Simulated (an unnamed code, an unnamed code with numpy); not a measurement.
# NaCl: gap shift against temperature, fitted and tested on a withheld row

The database entry behind the starting cell differs from later determinations by our own check (an axis about 0.4 % short against later determinations), so it need not match the best structure at ambient conditions.

System: NaCl, 1 Na and 1 Cl in the cell, space group Fm-3m. Cell as run: a = 3.974, b = 3.974, c = 3.974 Å, angles 60.0, 60.0, 60.0°, 2 atoms. From the study “NaCl: the band gap under zero-point and thermal motion”.

Method: DFT PBE, scalar-relativistic, plane waves, PAW (unnamed code). Settings shared by all rows: cutoff 420 eV. The cell is held at the given size, where this functional leaves a pressure of 1.0 GPa; gaps, masses and elastic constants belong to that cell. Without spin–orbit coupling the valence top is threefold; the coupling would split off one band and change the heavy-hole masses.

Zone-centre optical modes alone, quadratic order.

Results; the value marked ? is withheld:

| temperature (K) | gap shift (meV) |
| --- | --- |
| 0 | 5.8 |
| 100 | 6.9 |
| 200 | 10.7 |
| 300 | ? |
| 400 | 19.7 |
| 600 | 29.1 |
| 800 | 38.5 |

**Question.** Fit the rows given and predict the gap shift at temperature = 300 K.

**Law.** Each mode shifts a level in proportion to n + 1/2, with n its Bose–Einstein occupation. With one effective oscillator the shift is a straight line in n = 1/(exp(Θ/T) − 1); trying Θ in steps of 10 K on the rows given, the residuals are least at Θ = 240 K. In symbols, ΔE = c0 + c1 n, with gap shift in meV.

**Fit.** Least squares on 6 rows: the means are 1.10645 for n and 18.45 for the value; the sums about the means are Sxx = 6.63379 and Sxy = 75.9903. So c1 = Sxy/Sxx = 11.455 and c0 = 18.45 − c1 × 1.10645 = 5.7756.

| temperature (K) | n | computed | fit | computed − fit |
| --- | --- | --- | --- | --- |
| 0 | 0 | 5.8 | 5.78 | 0.02 |
| 100 | 0.099769 | 6.9 | 6.92 | -0.02 |
| 200 | 0.43101 | 10.7 | 10.71 | -0.01 |
| 400 | 1.2164 | 19.7 | 19.71 | -0.01 |
| 600 | 2.0332 | 29.1 | 29.07 | 0.03 |
| 800 | 2.8583 | 38.5 | 38.52 | -0.02 |

With one oscillator the zero-point shift would be half of c1, 5.73 meV; the intercept gives 5.78 meV.

**Prediction.** At temperature = 300 K, n = 0.81597, so the law predicts 15.12 meV. The computed value is 15.1 meV, within one unit of its last digit of the prediction. The row lies between fitted rows, so this is an interpolation. The miss is of the size of the rounding of the printed values.

Wall times in the study that this comes from, which may hold more runs than are used here (unnamed code, PBE, NaCl, 2 atoms, cutoff 420 eV), all on 4 threads of Arm Neoverse V1, shared host:

| run | k-mesh | dense mesh | runs | wall time |
| --- | --- | --- | --- | --- |
| SCF | 6×6×6 | – | 1 | 0.32 s |
| SCF | 8×8×8 | – | 1 | 0.52 s |
| SCF, dense-mesh levels and bands, from a saved state | 8×8×8 | 16×16×16 | 1 | 1.3 s |
| SCF and states at listed k-points, from a saved state | 8×8×8 | – | 2 | 0.48 to 0.97 s each |
| DFPT phonons | 8×8×8 | – | 1 | 4.2 s |
| SCF and states at listed k-points | 8×8×8 | – | 2 | 1.4 s each |

[Hosts, paths, dates, database ids (printed as entryN), source tags and the programs' standing remarks are cut or masked in the printed files.]
